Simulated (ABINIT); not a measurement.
# TaNbAg2O6 (P4/mmm): G0W0 with ABINIT, start to end, part 2 of 3

Wanted: ground state, empty states, screening and self-energy for TaNbAg2O6 (P4/mmm).

ABINIT 10.8.3; LDA and many-body steps on it, plane waves. Known limits of the many-body steps: not at the basis limit; d shell near the gap, gap tends to lie low; no spin-orbit coupling; coarse k mesh.

So far. Step 2 (Ground state): The gap is indirect, with the least direct gap 0.19 eV higher.

## Step 3: Bands along the symmetry lines

Level of this step: DFT, LDA, plane waves, norm-conserving pseudopotentials (ABINIT).

The cheap functional maps the bands first; the places of the edges decide which points the dearer methods must see.

The input, run.abi:

```
acell 3*1.0 Angstrom
rprim 
  4.008597000000 0.000000000000 0.000000000000
  0.000000000000 4.008597000000 0.000000000000
  0.000000000000 0.000000000000 8.022233000000
ntypat 4
znucl 73 41 47 8
natom 10
typat 1 2 3 3 4 4 4 4 4 4
xred 
  0.500000000000 0.500000000000 0.500000000000
  0.500000000000 0.500000000000 0.000000000000
  0.000000000000 0.000000000000 0.750000000000
  0.000000000000 0.000000000000 0.250000000000
  0.500000000000 0.000000000000 0.000000000000
  0.500000000000 0.000000000000 0.500000000000
  0.500000000000 0.500000000000 0.748523000000
  0.500000000000 0.500000000000 0.251477000000
  0.000000000000 0.500000000000 0.000000000000
  0.000000000000 0.500000000000 0.500000000000
pp_dirpath "pseudos"
pseudos "Ta.upf, Nb.upf, Ag.upf, O.upf"
ecut 39
iscf -2
irdden 1
kptopt 0
nkpt 39
kpt 
  0.00000000 0.00000000 0.00000000
  0.00000000 0.12500000 0.00000000
  0.00000000 0.25000000 0.00000000
  0.00000000 0.37500000 0.00000000
  0.00000000 0.50000000 0.00000000
  0.12500000 0.50000000 0.00000000
  0.25000000 0.50000000 0.00000000
  0.37500000 0.50000000 0.00000000
  0.50000000 0.50000000 0.00000000
  0.37500000 0.37500000 0.00000000
  0.25000000 0.25000000 0.00000000
  0.12500000 0.12500000 0.00000000
  0.00000000 0.00000000 0.00000000
  0.00000000 0.00000000 0.12500000
  0.00000000 0.00000000 0.25000000
  0.00000000 0.00000000 0.37500000
  0.00000000 0.00000000 0.50000000
  0.00000000 0.12500000 0.50000000
  0.00000000 0.25000000 0.50000000
  0.00000000 0.37500000 0.50000000
  0.00000000 0.50000000 0.50000000
  0.12500000 0.50000000 0.50000000
  0.25000000 0.50000000 0.50000000
  0.37500000 0.50000000 0.50000000
  0.50000000 0.50000000 0.50000000
  0.37500000 0.37500000 0.50000000
  0.25000000 0.25000000 0.50000000
  0.12500000 0.12500000 0.50000000
  0.00000000 0.00000000 0.50000000
  0.00000000 0.50000000 0.00000000
  0.00000000 0.50000000 0.12500000
  0.00000000 0.50000000 0.25000000
  0.00000000 0.50000000 0.37500000
  0.00000000 0.50000000 0.50000000
  0.50000000 0.50000000 0.00000000
  0.50000000 0.50000000 0.12500000
  0.50000000 0.50000000 0.25000000
  0.50000000 0.50000000 0.37500000
  0.50000000 0.50000000 0.50000000
istwfk *1
nband 57
nbdbuf 2
tolwfr 1e-08
nstep 40
prtwf 0
prtvol 0
indata_prefix "in"
outdata_prefix "out"
tmpdata_prefix "tmp"
```

The run is started by

```console
$ OMP_NUM_THREADS=1 mpirun -n 4 abinit run.abi > log
```

Numbers of over 12 decimals in the logs are rounded to 6 here.

Output:

```text
.Version 10.8.3 of ABINIT. v10.8.2 released Aug 2026.

 Symmetries : space group P4/m m m (#123); Bravais tP (primitive tetrag.)
[... echo of the input left out ...]
== DATASET  1 ==================================================================
-   mpi_nproc: 4, omp_nthreads: 1 (-1 if OMP is not activated)

--- !DatasetInfo
iteration_state: {dtset: 1, }
dimensions: {natom: 10, nkpt: 39, mband: 57, nsppol: 1, nspinor: 1, nspden: 1, mpw: 10176, }
cutoff_energies: {ecut:  39.0, pawecutdg:  -1.0, }
electrons: {nelect:   1.00000000E+02, charge:   0.00000000E+00, occopt:   1.00000000E+00, tsmear:   1.00000000E-02, }

 Real(R)+Recip(G) space primitive vectors, cartesian coordinates (Bohr,Bohr^-1):
 R(1)=  7.5751505  0.0000000  0.0000000  G(1)=  0.1320106  0.0000000  0.0000000
 R(2)=  0.0000000  7.5751505  0.0000000  G(2)=  0.0000000  0.1320106  0.0000000
 R(3)=  0.0000000  0.0000000 15.1598233  G(3)=  0.0000000  0.0000000  0.0659638
 Unit cell volume ucvol=  8.6991470E+02 bohr^3
 Angles (23,13,12)=  9.00000000E+01  9.00000000E+01  9.00000000E+01 degrees

 getcut: wavevector=  0.0000  0.0000  0.0000  ngfft=  45  45  90
         ecut(hartree)=     39.000   => boxcut(ratio)=   2.06616

--- Pseudopotential description ------------------------------------------------
- Ta Generated using ONCVPSP code by D. R. Hamann
- 73.00000  13.00000  180309                  znucl, zion, pspdat
12 -1012 3 -1 1432                            pspcod,pspxc,lmax,lloc,mmax
     nproj     2     2     2     2
  pspatm : epsatm=   21.65286212
         --- l  ekb(1:nproj) -->
             0   11.831622    1.485322
             1    5.658098    0.820586
             2    1.819325    0.225059
[...]
pspatm: atomic psp has been read  and splines computed

- Nb Generated using ONCVPSP code by D. R. Hamann
- 41.00000  13.00000  180309                  znucl, zion, pspdat
12 -1012 2 -1 1640                            pspcod,pspxc,lmax,lloc,mmax
     nproj     2     2     2     0
  pspatm : epsatm=   15.61732872
         --- l  ekb(1:nproj) -->
[...]
pspatm: atomic psp has been read  and splines computed

- Ag Generated using ONCVPSP code by D. R. Hamann
- 47.00000  19.00000  180309                  znucl, zion, pspdat
12 -1012 2 -1 1484                            pspcod,pspxc,lmax,lloc,mmax
     nproj     2     2     2     0
  pspatm : epsatm=   27.75151743
         --- l  ekb(1:nproj) -->
[...]
pspatm: atomic psp has been read  and splines computed

- O Generated using ONCVPSP code by D. R. Hamann
-  8.00000   6.00000  201201                  znucl, zion, pspdat
12 -1012 2 -1 926                             pspcod,pspxc,lmax,lloc,mmax
     nproj     2     2     1     0
  pspatm : epsatm=    6.27558587
         --- l  ekb(1:nproj) -->
[...]
2   -1.033686
 pspatm: atomic psp has been read  and splines computed

[...]
2.0826E-01  2.0978E-01  3.5781E-01  3.5991E-01  3.6833E-01  3.6833E-01
[...]
--- !ResultsGS
iteration_state: {dtset: 1, }
comment   : Summary of ground state results
lattice_vectors:
- [  7.5751505,   0.0000000,   0.0000000, ]
- [  0.0000000,   7.5751505,   0.0000000, ]
- [  0.0000000,   0.0000000,  15.1598233, ]
lattice_lengths: [   7.57515,    7.57515,   15.15982, ]
lattice_angles: [ 90.000,  90.000,  90.000, ] # degrees, (23, 13, 12)
lattice_volume:   8.6991470E+02
convergence: {deltae:  0.000E+00, res2:  0.000E+00, residm:  9.991E-09, diffor:  0.000E+00, }
etotal    :  -5.36737618E+02
entropy   :   0.00000000E+00
fermie    :   2.14337168E-01
cartesian_stress_tensor: null
pressure_GPa: null
xred      :
- [  5.0000E-01,   5.0000E-01,   5.0000E-01, Ta]
- [  5.0000E-01,   5.0000E-01,   0.0000E+00, Nb]
- [  0.0000E+00,   0.0000E+00,   7.5000E-01, Ag]
- [  0.0000E+00,   0.0000E+00,   2.5000E-01, Ag]
- [  5.0000E-01,   0.0000E+00,   0.0000E+00,  O]
- [  5.0000E-01,   0.0000E+00,   5.0000E-01,  O]
- [  5.0000E-01,   5.0000E-01,   7.4852E-01,  O]
- [  5.0000E-01,   5.0000E-01,   2.5148E-01,  O]
- [  0.0000E+00,   5.0000E-01,   0.0000E+00,  O]
- [  0.0000E+00,   5.0000E-01,   5.0000E-01,  O]
cartesian_forces: null
force_length_stats: {min: null, max: null, mean: null, }

 Integrated electronic density in atomic spheres:
 ------------------------------------------------
 Atom  Sphere_radius  Integrated_density
[...]
================================================================================

 ----iterations are completed or convergence reached----

 Mean square residual over all n,k,spin=   58.189E-10; max=  99.908E-10
 reduced coordinates (array xred) for   10 atoms
[...]
0.000000000000      0.500000000000      0.000000000000
       0.000000000000      0.500000000000      0.500000000000

 cartesian coordinates (angstrom) at end:
    1      2.004298     2.004298     4.011116
    2      2.004298     2.004298     0.000000
    3      0.000000     0.000000     6.016675
[...]
9      0.000000     2.004298     0.000000
   10      0.000000     2.004298     4.011116
 length scales=  1.889726125908  1.889726125908  1.889726125908 bohr
              =  1.000000000000  1.000000000000  1.000000000000 angstroms
 prteigrs : about to open file out_EIG
 Eigenvalues (hartree) for nkpt=  39  k points:
 kpt#   1, nband= 57, wtk=  1.00000, kpt=  0.0000  0.0000  0.0000 (reduced coord)
[...]
kpt#   2, nband= 57, wtk=  1.00000, kpt=  0.0000  0.1250  0.0000 (reduced coord)
[...]
kpt#   3, nband= 57, wtk=  1.00000, kpt=  0.0000  0.2500  0.0000 (reduced coord)
[...]
kpt#  38, nband= 57, wtk=  1.00000, kpt=  0.5000  0.5000  0.3750 (reduced coord)
[...]
0.40661
 kpt#  39, nband= 57, wtk=  1.00000, kpt=  0.5000  0.5000  0.5000 (reduced coord)
[...]
0.16177    0.16178    0.16720    0.16744    0.19997    0.19997    0.20179    0.20179
   0.20826    0.20978    0.35781    0.35991    0.36833    0.36833    0.39665    0.40386
   0.40386

== END DATASET(S) ==============================================================
================================================================================

 -outvars: echo values of variables after computation  --------
            nband          57
             nkpt          39
          spgroup         123
 [... the other variables as echoed above ...]

 Calculation completed.
```

Wall time 8 min (4 MPI ranks of Arm Neoverse N1, shared host); peak memory 0.68 GiB; 32 min of CPU time.

Numbers from this step:

* gap: 1.353 eV
* k of the valence top: 0, 0.5, 0
* k of the conduction bottom: 0, 0, 0
* least direct gap: 1.543 eV

The gap is 1.353 eV, as in the run before at this level.

The electronic bands at the labelled points (eV, zero at the top of the highest filled band):

| point | band 47 | band 48 | band 49 | band 50 | band 51 | band 52 | band 53 | band 54 |
| --- | --- | --- | --- | --- | --- | --- | --- | --- |
| Γ | -1.11 | -0.25 | -0.19 | -0.19 | 1.35 | 1.50 | 1.72 | 1.72 |
| halfway | -0.60 | -0.59 | -0.49 | -0.28 | 1.64 | 2.68 | 2.79 | 2.95 |
| X | -0.25 | -0.19 | -0.18 | 0.00 | 1.57 | 3.80 | 4.01 | 4.29 |
| halfway | -0.37 | -0.36 | -0.28 | -0.14 | 2.91 | 3.90 | 4.09 | 4.10 |
| M | -0.32 | -0.32 | -0.32 | 0.00 | 3.15 | 4.05 | 4.05 | 4.68 |
| halfway | -0.56 | -0.41 | -0.35 | -0.25 | 2.88 | 2.98 | 3.08 | 3.68 |
| Γ | -1.11 | -0.25 | -0.19 | -0.19 | 1.35 | 1.50 | 1.72 | 1.72 |
| halfway | -0.99 | -0.34 | -0.30 | -0.30 | 1.36 | 1.90 | 2.05 | 2.10 |
| Z | -0.61 | -0.59 | -0.58 | -0.58 | 1.36 | 2.05 | 2.65 | 2.65 |
| halfway | -0.65 | -0.63 | -0.56 | -0.56 | 2.63 | 2.67 | 2.98 | 3.35 |
| R | -0.49 | -0.48 | -0.29 | -0.28 | 2.62 | 3.42 | 3.80 | 4.04 |
| halfway | -0.36 | -0.35 | -0.26 | -0.24 | 3.26 | 4.00 | 4.01 | 4.13 |
| A | -0.34 | -0.34 | -0.17 | -0.12 | 3.90 | 3.96 | 4.19 | 4.19 |
| halfway | -0.23 | -0.23 | -0.23 | -0.22 | 2.86 | 3.01 | 3.42 | 3.82 |
| Z | -0.61 | -0.59 | -0.58 | -0.58 | 1.36 | 2.05 | 2.65 | 2.65 |
| jump to X | -0.25 | -0.19 | -0.18 | 0.00 | 1.57 | 3.80 | 4.01 | 4.29 |
| halfway | -0.37 | -0.33 | -0.28 | -0.10 | 2.00 | 3.80 | 3.96 | 4.02 |
| R | -0.49 | -0.48 | -0.29 | -0.28 | 2.62 | 3.42 | 3.80 | 4.04 |
| jump to M | -0.32 | -0.32 | -0.32 | 0.00 | 3.15 | 4.05 | 4.05 | 4.68 |
| halfway | -0.31 | -0.31 | -0.27 | -0.04 | 3.37 | 4.11 | 4.11 | 4.51 |
| A | -0.34 | -0.34 | -0.17 | -0.12 | 3.90 | 3.96 | 4.19 | 4.19 |

## Step 4: Empty states on the mesh, 2×2×1 mesh, 283 bands

The sums over transitions need many empty states on a uniform mesh; this step solves for them.

The input, run.abi:

```
acell 3*1.0 Angstrom
rprim 
  4.008597000000 0.000000000000 0.000000000000
  0.000000000000 4.008597000000 0.000000000000
  0.000000000000 0.000000000000 8.022233000000
ntypat 4
znucl 73 41 47 8
natom 10
typat 1 2 3 3 4 4 4 4 4 4
xred 
  0.500000000000 0.500000000000 0.500000000000
  0.500000000000 0.500000000000 0.000000000000
  0.000000000000 0.000000000000 0.750000000000
  0.000000000000 0.000000000000 0.250000000000
  0.500000000000 0.000000000000 0.000000000000
  0.500000000000 0.000000000000 0.500000000000
  0.500000000000 0.500000000000 0.748523000000
  0.500000000000 0.500000000000 0.251477000000
  0.000000000000 0.500000000000 0.000000000000
  0.000000000000 0.500000000000 0.500000000000
pp_dirpath "pseudos"
pseudos "Ta.upf, Nb.upf, Ag.upf, O.upf"
ecut 39
ngkpt 2 2 1
nshiftk 1
shiftk 0 0 0
kptopt 1
chksymbreak 0
iscf -2
irdden 1
istwfk *1
nband 283
nbdbuf 24
tolwfr 1e-09
nstep 60
prtvol 0
indata_prefix "in"
outdata_prefix "out"
tmpdata_prefix "tmp"
```

Output:

```text
.Version 10.8.3 of ABINIT. v10.8.2 released Aug 2026.

 Symmetries : space group P4/m m m (#123); Bravais tP (primitive tetrag.)
[... echo of the input left out ...]
== DATASET  1 ==================================================================
-   mpi_nproc: 4, omp_nthreads: 1 (-1 if OMP is not activated)
-    --> not optimal distribution: autoparal keyword recommended in input file <--

--- !DatasetInfo
iteration_state: {dtset: 1, }
dimensions: {natom: 10, nkpt: 3, mband: 283, nsppol: 1, nspinor: 1, nspden: 1, mpw: 10142, }
cutoff_energies: {ecut:  39.0, pawecutdg:  -1.0, }
electrons: {nelect:   1.00000000E+02, charge:   0.00000000E+00, occopt:   1.00000000E+00, tsmear:   1.00000000E-02, }

 Real(R)+Recip(G) space primitive vectors, cartesian coordinates (Bohr,Bohr^-1):
 R(1)=  7.5751505  0.0000000  0.0000000  G(1)=  0.1320106  0.0000000  0.0000000
 R(2)=  0.0000000  7.5751505  0.0000000  G(2)=  0.0000000  0.1320106  0.0000000
 R(3)=  0.0000000  0.0000000 15.1598233  G(3)=  0.0000000  0.0000000  0.0659638
 Unit cell volume ucvol=  8.6991470E+02 bohr^3
 Angles (23,13,12)=  9.00000000E+01  9.00000000E+01  9.00000000E+01 degrees

 getcut: wavevector=  0.0000  0.0000  0.0000  ngfft=  45  45  90
         ecut(hartree)=     39.000   => boxcut(ratio)=   2.06616

--- Pseudopotential description ------------------------------------------------
- Ta Generated using ONCVPSP code by D. R. Hamann
- 73.00000  13.00000  180309                  znucl, zion, pspdat
12 -1012 3 -1 1432                            pspcod,pspxc,lmax,lloc,mmax
     nproj     2     2     2     2
  pspatm : epsatm=   21.65286212
         --- l  ekb(1:nproj) -->
             0   11.831622    1.485322
             1    5.658098    0.820586
             2    1.819325    0.225059
[...]
pspatm: atomic psp has been read  and splines computed

- Nb Generated using ONCVPSP code by D. R. Hamann
- 41.00000  13.00000  180309                  znucl, zion, pspdat
12 -1012 2 -1 1640                            pspcod,pspxc,lmax,lloc,mmax
     nproj     2     2     2     0
  pspatm : epsatm=   15.61732872
         --- l  ekb(1:nproj) -->
[...]
pspatm: atomic psp has been read  and splines computed

- Ag Generated using ONCVPSP code by D. R. Hamann
- 47.00000  19.00000  180309                  znucl, zion, pspdat
12 -1012 2 -1 1484                            pspcod,pspxc,lmax,lloc,mmax
     nproj     2     2     2     0
  pspatm : epsatm=   27.75151743
         --- l  ekb(1:nproj) -->
[...]
pspatm: atomic psp has been read  and splines computed

- O Generated using ONCVPSP code by D. R. Hamann
-  8.00000   6.00000  201201                  znucl, zion, pspdat
12 -1012 2 -1 926                             pspcod,pspxc,lmax,lloc,mmax
     nproj     2     2     1     0
  pspatm : epsatm=    6.27558587
         --- l  ekb(1:nproj) -->
[...]
-3.0509E+00 -3.0509E+00 -2.2797E+00 -1.8110E+00 -1.7133E+00 -1.7133E+00
 -1.7132E+00 -1.7132E+00 -1.7132E+00 -1.7132E+00 -1.0497E+00 -1.0477E+00
 -1.0477E+00 -9.3535E-01 -9.3373E-01 -9.3373E-01 -4.2747E-01 -4.1380E-01
[...]
3.0103E+00  3.0168E+00  3.0178E+00  3.0520E+00  3.0520E+00  3.0687E+00
  3.0691E+00  3.0699E+00  3.0818E+00  3.0838E+00  3.0927E+00  3.0976E+00
  3.1043E+00
 prteigrs : prtvol=0 or 1, do not print more k-points.

--- !ResultsGS
iteration_state: {dtset: 1, }
comment   : Summary of ground state results
lattice_vectors:
- [  7.5751505,   0.0000000,   0.0000000, ]
- [  0.0000000,   7.5751505,   0.0000000, ]
- [  0.0000000,   0.0000000,  15.1598233, ]
lattice_lengths: [   7.57515,    7.57515,   15.15982, ]
lattice_angles: [ 90.000,  90.000,  90.000, ] # degrees, (23, 13, 12)
lattice_volume:   8.6991470E+02
convergence: {deltae:  0.000E+00, res2:  0.000E+00, residm:  9.977E-10, diffor:  0.000E+00, }
etotal    :  -5.36737618E+02
entropy   :   0.00000000E+00
fermie    :   2.14337168E-01
cartesian_stress_tensor: null
pressure_GPa: null
xred      :
- [  5.0000E-01,   5.0000E-01,   5.0000E-01, Ta]
- [  5.0000E-01,   5.0000E-01,   0.0000E+00, Nb]
- [  0.0000E+00,   0.0000E+00,   7.5000E-01, Ag]
- [  0.0000E+00,   0.0000E+00,   2.5000E-01, Ag]
- [  5.0000E-01,   0.0000E+00,   0.0000E+00,  O]
- [  5.0000E-01,   0.0000E+00,   5.0000E-01,  O]
- [  5.0000E-01,   5.0000E-01,   7.4852E-01,  O]
- [  5.0000E-01,   5.0000E-01,   2.5148E-01,  O]
- [  0.0000E+00,   5.0000E-01,   0.0000E+00,  O]
- [  0.0000E+00,   5.0000E-01,   5.0000E-01,  O]
cartesian_forces: null
force_length_stats: {min: null, max: null, mean: null, }

 Integrated electronic density in atomic spheres:
 ------------------------------------------------
 Atom  Sphere_radius  Integrated_density
[...]
================================================================================

 ----iterations are completed or convergence reached----

 Mean square residual over all n,k,spin=   40.979E-11; max=  99.766E-11
 reduced coordinates (array xred) for   10 atoms
[...]
0.000000000000      0.500000000000      0.500000000000

 cartesian coordinates (angstrom) at end:
    1      2.004298     2.004298     4.011116
    2      2.004298     2.004298     0.000000
    3      0.000000     0.000000     6.016675
[...]
9      0.000000     2.004298     0.000000
   10      0.000000     2.004298     4.011116
 length scales=  1.889726125908  1.889726125908  1.889726125908 bohr
              =  1.000000000000  1.000000000000  1.000000000000 angstroms
 prteigrs : about to open file out_EIG
 Eigenvalues (hartree) for nkpt=   3  k points:
 kpt#   1, nband=283, wtk=  0.25000, kpt=  0.0000  0.0000  0.0000 (reduced coord)
[...]
2.97573    2.98909    2.99298    2.99376    2.99376    3.00498    3.01034    3.01679
   3.01779    3.05199    3.05204    3.06871    3.06913    3.06986    3.08179    3.08380
   3.09269    3.09759    3.10427
 prteigrs : prtvol=0 or 1, do not print more k-points.

== END DATASET(S) ==============================================================
================================================================================

 -outvars: echo values of variables after computation  --------
            nband         283
             nkpt           3
          spgroup         123
 [... the other variables as echoed above ...]

 Calculation completed.
```

Wall time 5.4 min (4 MPI ranks); peak memory 0.49 GiB.

This step gave:

| Quantity | Value |
| --- | --- |
| gap | 1.353 eV |
| k of the valence top | 0.5, 0, 0 |
| k of the conduction bottom | 0, 0, 0 |
| least direct gap | 1.543 eV |
| k points computed | 3 |
| lowest point of the top converged band, above the valence top | 72.3918 eV |

On this mesh the gap is 1.353 eV.

(Continued in part 3 of 3.)

[Paths, hosts, dates, memory and timing lines, banners, echoed tables and standing remarks are left out of the program output.]

[Logs are printed without paths, hosts, clocks, repeated set-up lines and the standing remarks that a program may print on its own settings, such as how far it seeks lower states.]

[Runs of the session that timed out or met a known fault of the program may be left out.]

[Hosts, paths, dates, database ids (printed as entryN), source tags and the programs' standing remarks are cut or masked in the printed files.]

[G0W0 gaps are taken among the corrected bands and points alone; a level outside them can change the order at an edge.]

[Where the unnamed code stands beside ABINIT at settings called matched, ABINIT's density can come from a denser mesh and the files from another edition; pairs whose starting gaps differed by over 0.03 eV were left out, so agreement reads better than it is.]
